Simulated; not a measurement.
# What goes wrong in a band-gap calculation: LiBr (Fm-3m)

How do typical input mistakes show in the output? The test case is LiBr (Fm-3m).

Method: DFT, PBE, plane waves, PAW; PAW set soft_1.

### Step 1. The structure

It takes space group Fm-3m (No. 225, cubic). The conventional cell has a = 5.501 Å, b = 5.501 Å, c = 5.501 Å, α = 90.00°, β = 90.00°, γ = 90.00°. Li has 6 Br at 2.75 Å nearest. Nearest to Br lie 6 Li at 2.75 Å. Farther neighbours and most contacts between anions are not listed.

The cell and positions come from the Crystallography Open Database and are kept as given unless a step says otherwise.

### Step 2. The sound run: PBE bands

Levels along a band path, at the cheap level, show where the edges lie and whether the meshes to come will hold them.

input.yaml

```yaml
crystal:
  lattice:
    - [0.0, 2.75065, 2.75065]
    - [2.75065, 0.0, 2.75065]
    - [2.75065, 2.75065, 0.0]
  atoms:
    - { symbol: Li, position: [0.0, 0.0, 0.0] }
    - { symbol: Br, position: [0.5, 0.5, 0.5] }
kpoints:
  mp_grid: { grid: [8, 8, 8] }
  band_path:
    path:
      - [[0.0, 0.0, 0.0], [0.5, 0.0, 0.5], [0.625, 0.25, 0.625]]
      - [[0.375, 0.375, 0.75], [0.0, 0.0, 0.0], [0.5, 0.5, 0.5], [0.5, 0.25, 0.75], [0.5, 0.0, 0.5]]
    npoints: 10
hamiltonian:
  xc: pbe
  pseudopotentials: { kind: paw, paw: { folder: soft_1 } }
scf:
  occupations: { method: fermi_dirac, width: 0.02 }
  n_extra_bands: 4
output:
  eigenvalues: true
```

Started as:

```
dft run input.yaml --threads 24 --pin off --max-ram 82944MiB --backend cuda --events-out ev --progress --plain --runs-dir out --devices 1 --max-vram 78GiB
```

Numbers of over 12 decimals in the logs are rounded to 6 here.

The program printed:

```text
scf.n_extra_bands = 4 over 5 filled bands (N_el = 10.0): the run solves 9 bands
GPUs: using 1 of 1 available (devices: 1).
Engine: dft, aarch64-unknown-linux-gnu
Pseudopotentials: kind: paw
Pseudopotential: Li, paw, valence charge 3, recommended cutoff 420 eV (normal), soft_1/Li.paw
Pseudopotential: Br, paw, valence charge 7, recommended cutoff 420 eV (normal), soft_1/Br.paw
Functional definition: PBE
  parameter kappa = 0.804
  parameter beta = 0.066725
  exchange = pbe_x(kappa = kappa, mu = beta*pi^2/3)
  correlation = pbe_c(beta = beta)
device memory: the entry about to start is reckoned to put 0.7 GiB on a device that reports 165.5 GiB free (of which the cap on the GPU budget leaves the run 78.0 GiB)
GPU FFT provider: cuFFT
GPU libraries: cuBLAS 13.8.1, cuFFT 12.4.0, cuSOLVER 12.3.2
GPU matrix products: emulated (plane waves: as basis.precision tells), large ones in fixed point in workspaces of 1.00 GiB
Crystal: 2 atoms, lattice volume = 41.623 Å³
Basis set: ecut = 420 eV, 869 PW (Γ)
Bands: 9, of which v1, the nominal top of the filled ones, is band 5 counted from 1 (4 counted from 0)
Symmetry: 48 space group operations
Space group: Fm-3m (ITA 225), of the structure as read, at distance tolerance 3.5e-5 Å
k-points: 29 of 512
Non-local potential: Li, projectors of the file, l = 0: 3, l = 1: 2, l = 2: 1
Non-local potential: Br, projectors of the file, l = 0: 2, l = 1: 2, l = 2: 2
PAW form: soft (Blöchl's): semilocal exchange-correlation on the pseudo side does not see the compensation charge
PAW one-centre angular grid: Li, 110 points (default); XC on 96 Gauss nodes
PAW one-centre angular grid: Br, 110 points (default); XC on 64 Gauss nodes
Initial density: superposition of atomic densities (chi_scale 0.1, normalization cell, long waves kept (reshape's long-wave potential 0.00 eV rms))
Initial wavefunctions: pseudopotential atomic-orbital guess
GPU buffer pool allocated for 19683 grid points (all kernels)
GPU transforms: local potential and band sums: pruned to the plane-wave sphere, on 25×25×25
Functional: x = pbe(κ = 0.804, μ = 0.219515), c = pbe(β = 0.066725)
SCF iter   1: F=—  HF=-2990.973447 eV  |F-HF|=—  |Δ(HF+E_count)|=         —  Δρ=2.41e-2  dr2=1.80e-1  ethr=3.10e-3  ⟨swp⟩=6.2  Hψ=1727  notcnv=0
preconditioner: auto → none  [insulator: Δε(μ)=4.555 eV  Ē_g=12.603 eV  σ=0.020 eV  W_gap=1.00  n_scr=8 (ndim 8)  ℏωp=16.3 eV  f_vac=0.000  D(μ)=0.00/eV (n_scr^D=0)  ε∞_Penn≈2.7]
SCF iter   2: F=—  HF=-2990.967382 eV  |F-HF|=—  |Δ(HF+E_count)|=   6.06e-3  Δρ=1.14e-2  dr2=3.58e-2  ethr=1.80e-3  ⟨swp⟩=2.0  Hψ=609  notcnv=0
SCF iter   3: F=—  HF=-2990.973265 eV  |F-HF|=—  |Δ(HF+E_count)|=   5.88e-3  Δρ=2.08e-3  dr2=1.39e-3  ethr=3.58e-4  ⟨swp⟩=3.0  Hψ=522  notcnv=0
SCF iter   4: F=—  HF=-2990.973551 eV  |F-HF|=—  |Δ(HF+E_count)|=   2.85e-4  Δρ=3.09e-4  dr2=3.39e-5  ethr=1.39e-5  ⟨swp⟩=2.3  Hψ=469  notcnv=0
SCF iter   5: F=—  HF=-2990.973587 eV  |F-HF|=—  |Δ(HF+E_count)|=   3.61e-5  Δρ=2.80e-5  dr2=4.97e-7  ethr=3.39e-7  ⟨swp⟩=2.1  Hψ=358  notcnv=0
SCF iter   6: F=-2990.973587 eV  HF=-2990.973587 eV  |F-HF|=3.32e-9  |Δ(HF+E_count)|=   3.63e-7  Δρ=3.08e-6  dr2=3.68e-9  ethr=1.00e-9  ⟨swp⟩=4.3  Hψ=1307  notcnv=0
SCF 1 converged in 6 iterations: F = -2990.973587 eV  dr2 = 3.68e-9
[...]
device memory: the entry about to start is reckoned to put 0.7 GiB on a device that reports 165.4 GiB free (of which the cap on the GPU budget leaves the run 78.0 GiB)
NSCF: frozen V_eff on 62 k-points, pencils in batches of 32, up to order 44
SCF converged after 6 iterations
Free energy (F): -2990.973587 eV
Harris-Foulkes:  -2990.973587 eV  (|F-HF|=3.32e-9)
Internal energy: -2990.973587 eV  (E = F + TS)
E sigma→0 (E₀):  -2990.973587 eV
Fermi energy:    4.544423 eV
--- Per-component energies (eV) ---
  E_band       = -102.078189
  E_kinetic    = 148.476090
  E_local      = -299.615935  (includes V_loc(G=0)·N_el)
  E_nonlocal   = 31.635829
  E_hartree    = 80.704420
  E_xc         = -206.614773
  E_vxc        = -121.401454  (∫ρ·V_xc dr)
  E_paw        = -2337.634366  (= ΣΔE_a)
  E_vpaw       = -22.582547  (= ΣTr[D̂ρ^β])
  E_aug_tail   = 0.000252  (compensation charges beyond the density's cutoff)
  E_ewald      = -407.925104
  E_smearing   = -0.000000  (= −TS)
  E_closure    = -0.000000  (closes the sum)
  Σ components = -2990.973587   (vs F -2990.973587, Δ=0.00e0)
--- Band table (eV; the first three rows and the last of 29) ---
  k-point 0: bands = ["-42.3405", "-11.3839", "2.0485", "2.0485", "2.0485", "6.9874", "12.5614", "12.5614", "12.5614"]
  k-point 1: bands = ["-42.3403", "-11.3207", "1.4644", "2.0064", "2.0064", "7.5139", "11.8162", "12.3771", "12.3771"]
  k-point 2: bands = ["-42.3400", "-11.1606", "0.3749", "1.9104", "1.9104", "8.0185", "11.2489", "11.2489", "11.7864"]
  k-point 28: bands = ["-42.3391", "-10.7277", "-0.0884", "-0.0884", "0.9101", "10.0611", "10.6205", "11.5014", "11.5014"]
```

Wall time 1.5 s (1 × NVIDIA GB200 (shared by 2 runs) with 24 threads of Arm Neoverse V2, shared host); peak memory 0.99 GiB; 1.9 s of CPU time.

This step gave:

```yaml
filled_bands: 5
gap: 4.933 eV
valence_top_at: k = (0.075, 0.075, 0.150)
conduction_bottom_at: Γ
least_direct_gap: 4.939 eV
```

The gap is indirect, with the least direct gap 0.006 eV higher.

### Step 3. Faulty input 1

input.yaml, the sections that differ from step 2:

```yaml
kpoints:
  mp_grid: { grid: [8, 8, 8] }
  band_path:
    path:
      - [0.0, 0.0, 0.0]
      - [0.5, 0.0, 0.5]
      - [0.625, 0.25, 0.625]
      - [0.375, 0.375, 0.75]
      - [0.5, 0.5, 0.5]
      - [0.5, 0.25, 0.75]
      - [0.075, 0.075, 0.15]
    npoints: 1
scf:
  occupations: { method: fixed }
  n_extra_bands: 4
  max_iter: 2
# crystal, hamiltonian, output: as in step 2
```

The program printed:

```text
scf.n_extra_bands = 4 over 5 filled bands (N_el = 10.0): the run solves 9 bands
GPUs: using 1 of 1 available (devices: 1).
[... 9 set-up lines left out ...]
device memory: the entry about to start is reckoned to put 0.6 GiB on a device that reports 165.4 GiB free (of which the cap on the GPU budget leaves the run 78.0 GiB)
GPU FFT provider: cuFFT
GPU libraries: cuBLAS 13.8.1, cuFFT 12.4.0, cuSOLVER 12.3.2
GPU matrix products: emulated (plane waves: as basis.precision tells), large ones in fixed point in workspaces of 1.00 GiB
Crystal: 2 atoms, lattice volume = 41.623 Å³
Basis set: ecut = 420 eV, 869 PW (Γ)
Bands: 9, of which v1, the nominal top of the filled ones, is band 5 counted from 1 (4 counted from 0)
[... 2 set-up lines left out ...]
k-points: 29 of 512
[... 7 set-up lines left out ...]
GPU buffer pool allocated for 19683 grid points (all kernels)
GPU transforms: local potential and band sums: pruned to the plane-wave sphere, on 25×25×25
[... 1 set-up line left out ...]
iter 1 solved again at ethr=1.80e-3 eV; its pass at ethr=3.10e-3 eV (dr2=1.80e-1 eV) is discarded
SCF iter   1: F=—  HF=-2990.973608 eV  |F-HF|=—  |Δ(HF+E_count)|=         —  Δρ=2.41e-2  dr2=1.80e-1  ethr=1.80e-3  ⟨swp⟩=4.6  Hψ=3754  notcnv=0
preconditioner: auto → none  [insulator: Δε(μ)=4.555 eV  Ē_g=12.603 eV  n_scr=8 (ndim 8)  ℏωp=16.3 eV  f_vac=0.000  ε∞_Penn≈2.7]
SCF iter   2: F=—  HF=-2990.967393 eV  |F-HF|=—  |Δ(HF+E_count)|=   6.22e-3  Δρ=1.14e-2  dr2=3.58e-2  ethr=1.80e-3  ⟨swp⟩=4.4  Hψ=2191  notcnv=0
Error: did not converge after 2 iterations: dr2 = 3.58e-2 (threshold 1.00e-7), under the density mixer `msr1`, which `scf.mixing.algorithm: auto` chose by the deck's other keys (type `scf.mixing.algorithm: msr1` to keep it); at k-index 0, counted from 0 in this SCF's own list of k-points, the highest band that the last eigensolve's fill by count filled, 1.981533 eV, and the lowest that it left empty, 6.793696 eV, lay [...]
```

It took 1.1 s on 1 × NVIDIA GB200 (shared by 2 runs) with 24 threads; peak memory 0.99 GiB.

Question: What is the fault?

No converged result was reached; the numbers in the log don't describe the system.

The program's message: “Error: did not converge after 2 iterations: dr2 = 3.58e-2 (threshold 1.00e-7), under the density mixer `msr1`, which `scf.mixing.algorithm: auto` chose by the deck's other keys (type `scf.mixing.algor …”

The fault: too few SCF iterations. The loop ends before the density is self-consistent.

### Step 4. Faulty input 2

input.yaml, the sections that differ from step 3:

```yaml
kpoints:
  mp_grid: { grid: [8, 8, 8] }
  KSPACING: 0.2
scf:
  occupations: { method: fixed }
  n_extra_bands: 4
# crystal, hamiltonian, output: as in step 3
```

The program printed:

```text
Error: YAML parse error: error: line 11 column 3: unknown field `KSPACING`, expected one of mp_grid, list, band_path, initial_grid, further_shifts
  --> <input>:11:3
   |
 9 | kpoints:
10 |   mp_grid: { grid: [8, 8, 8] }
11 |   KSPACING: 0.2
   |   ^ unknown field `KSPACING`, expected one of mp_grid, list, band_path, initial_grid, further_shifts
12 | hamiltonian:
13 |   xc: pbe
   |
```

The job ended after 0.02 s (24 threads; peak memory 0.018 GiB).

**Question.** What is the fault?

The run ended with an error.

The program's message: “Error: YAML parse error: error: line 11 column 3: unknown field `KSPACING`, expected one of mp_grid, list, band_path, initial_grid, further_shifts”

The fault: a key or word of another program. The word belongs to another program; here the wavefunction cutoff is basis.ecutwfc, the mesh kpoints.mp_grid and the screened hybrid hse06.

### Step 5. Faulty input 3

input.yaml, the sections that differ from step 4:

```yaml
kpoints:
  mp_grid: { grid: [8, 8, 8] }
  band_path:
    path:
      - [0.0, 0.0, 0.0]
      - [0.5, 0.0, 0.5]
      - [0.625, 0.25, 0.625]
      - [0.375, 0.375, 0.75]
      - [0.5, 0.5, 0.5]
      - [0.5, 0.25, 0.75]
      - [0.075, 0.075, 0.15]
    npoints: 1
scf:
  occupations: { method: fermi_dirac, width: 1.0 }
  n_extra_bands: 12
# crystal, hamiltonian, output: as in step 4
```

The program printed:

```text
[...]
GPUs: using 1 of 1 available (devices: 1).
[...]
GPU FFT provider: cuFFT
GPU libraries: cuBLAS 13.8.1, cuFFT 12.4.0, cuSOLVER 12.3.2
[...]
Crystal: 2 atoms, lattice volume = 41.623 Å³
Basis set: ecut = 420 eV, 869 PW (Γ)
Bands: 17, of which v1, the nominal top of the filled ones, is band 5 counted from 1 (4 counted from 0)
[... 1 set-up line left out ...]
[...]
k-points: 29 of 512
[...]
GPU buffer pool allocated for 19683 grid points (all kernels)
[...]
SCF iter   1: F=—  HF=-2991.174905 eV  |F-HF|=—  |Δ(HF+E_count)|=         —  Δρ=2.42e-2  dr2=1.91e-1  ethr=3.10e-3  ⟨swp⟩=5.2  Hψ=2370  notcnv=0
[...]
SCF iter   6: F=-2991.142702 eV  HF=-2991.142702 eV  |F-HF|=4.04e-8  |Δ(HF+E_count)|=   5.83e-8  Δρ=8.98e-6  dr2=5.80e-8  ethr=1.00e-9  ⟨swp⟩=5.4  Hψ=2340  notcnv=0
SCF 1 converged in 6 iterations: F = -2991.142702 eV  dr2 = 5.80e-8
[...]
NSCF: frozen V_eff on 7 k-points
SCF converged after 6 iterations
Free energy (F): -2991.142702 eV
[...]
Internal energy: -2990.326202 eV  (E = F + TS)
E sigma→0 (E₀):  -2990.734452 eV
Entropy (-TS):   -0.816500 eV (-408.250 meV/atom)
Fermi energy:    5.223156 eV
[...]
--- Band table (eV; the first three rows and the last of 29) ---
  k-point 0: bands = [... 1 lower, -11.4813, 1.9664, 1.9664, 1.9664, 6.9347, 12.5227, 12.5227, 12.5227, ... 8 higher]
  k-point 1: bands = [... 1 lower, -11.4186, 1.3875, 1.9245, 1.9245, 7.4597, 11.7734, 12.3465, 12.3465, ... 8 higher]
  k-point 2: bands = [... 1 lower, -11.2601, 0.3054, 1.8289, 1.8289, 7.9698, 11.2260, 11.2260, 11.7304, ... 8 higher]
  k-point 28: bands = [... 1 lower, -10.8319, -0.1544, -0.1544, 0.8381, 10.0267, 10.5976, 11.4410, 11.4410, ... 8 higher]
```

It took 1.6 s on 1 × NVIDIA GB200 (shared by 2 runs) with 24 threads; peak memory 0.86 GiB; 1.8 s of CPU time.

It printed:

* Fermi energy: 5.223 eV
* gap: 4.963 eV
* least direct gap: 4.968 eV

What is the fault?

The run ended normally, though the input holds a fault or crude settings.

The fault: smearing of electronvolts. Such a width moves electrons across the gap and changes the density. The gap by band count reads 4.96 eV against 4.93 eV.

### Step 6. Faulty input 4

input.yaml, the sections that differ from step 5:

```yaml
kpoints:
  mp_grid: { grid: [3, 3, 3] }
scf:
  occupations: { method: fermi_dirac, width: 0.02 }
  n_extra_bands: 4
# crystal, hamiltonian, output: as in step 5
```

The program printed:

```text
[...]
GPUs: using 1 of 1 available (devices: 1).
[...]
GPU FFT provider: cuFFT
GPU libraries: cuBLAS 13.8.1, cuFFT 12.4.0, cuSOLVER 12.3.2
[...]
Crystal: 2 atoms, lattice volume = 41.623 Å³
Basis set: ecut = 420 eV, 869 PW (Γ)
Bands: 9, of which v1, the nominal top of the filled ones, is band 5 counted from 1 (4 counted from 0)
[... 1 set-up line left out ...]
[...]
k-points: 4 of 27
[...]
GPU buffer pool allocated for 19683 grid points (all kernels)
[...]
SCF iter   1: F=—  HF=-2990.890474 eV  |F-HF|=—  |Δ(HF+E_count)|=         —  Δρ=2.39e-2  dr2=1.64e-1  ethr=3.10e-3  ⟨swp⟩=6.2  Hψ=238  notcnv=0
[...]
SCF iter   7: F=-2990.900723 eV  HF=-2990.900723 eV  |F-HF|=3.25e-10  |Δ(HF+E_count)|=   5.55e-9  Δρ=1.01e-6  dr2=8.29e-10  ethr=8.59e-10  ⟨swp⟩=1.0  Hψ=100  notcnv=0
SCF 1 converged in 7 iterations: F = -2990.900723 eV  dr2 = 8.29e-10
[...]
SCF converged after 7 iterations
Free energy (F): -2990.900723 eV
[...]
Internal energy: -2990.900723 eV  (E = F + TS)
E sigma→0 (E₀):  -2990.900723 eV
Fermi energy:    4.564482 eV
[...]
--- Band table (eV) ---
[...]
```

Run time: 1.3 s. Hardware: 1 × NVIDIA GB200 (shared by 2 runs) with 24 threads; peak memory 0.95 GiB.

It printed:

* Fermi energy: 4.564 eV
* gap: 4.923 eV
* least direct gap: 4.923 eV

**Question.** What is wrong here?

The run ended normally, though the input holds a fault or crude settings.

The fault: gap read off a coarse mesh, no band path. The gap is then the least over a few points, which may miss the edges; the density is rough too. The gap by band count reads 4.92 eV against 4.93 eV.

### Step 7. Outcome

```yaml
sound_run: gap 4.93 eV
too_few_scf_iterations: not converged
a_key_or_word_of_another_program: refused
smearing_of_electronvolts: converged, gap 4.96 eV
gap_read_off_a_coarse_mesh_no_band_path: converged, gap 4.92 eV
```

**Reading.** 2 of the 4 faulty inputs ran to the end and printed a gap: a normal exit is no proof of a sound input, and warnings, forces and pressure in the log are worth a look. One did no harm to the gap here: smearing of electronvolts. One did no harm to the gap here: gap read off a coarse mesh, no band path.

[Paths, hosts, dates, memory and timing lines, banners, echoed tables and standing remarks are left out of the program output.]

[Logs are printed without paths, hosts, clocks, repeated set-up lines and the standing remarks that a program may print on its own settings, such as how far it seeks lower states.]

[Runs of the session that timed out or met a known fault of the program may be left out.]

[Cells called generated may have been cut or substituted from an entry of the Crystallography Open Database or the Materials Project.]

[Hosts, paths, dates, database ids (printed as entryN), source tags and the programs' standing remarks are cut or masked in the printed files.]
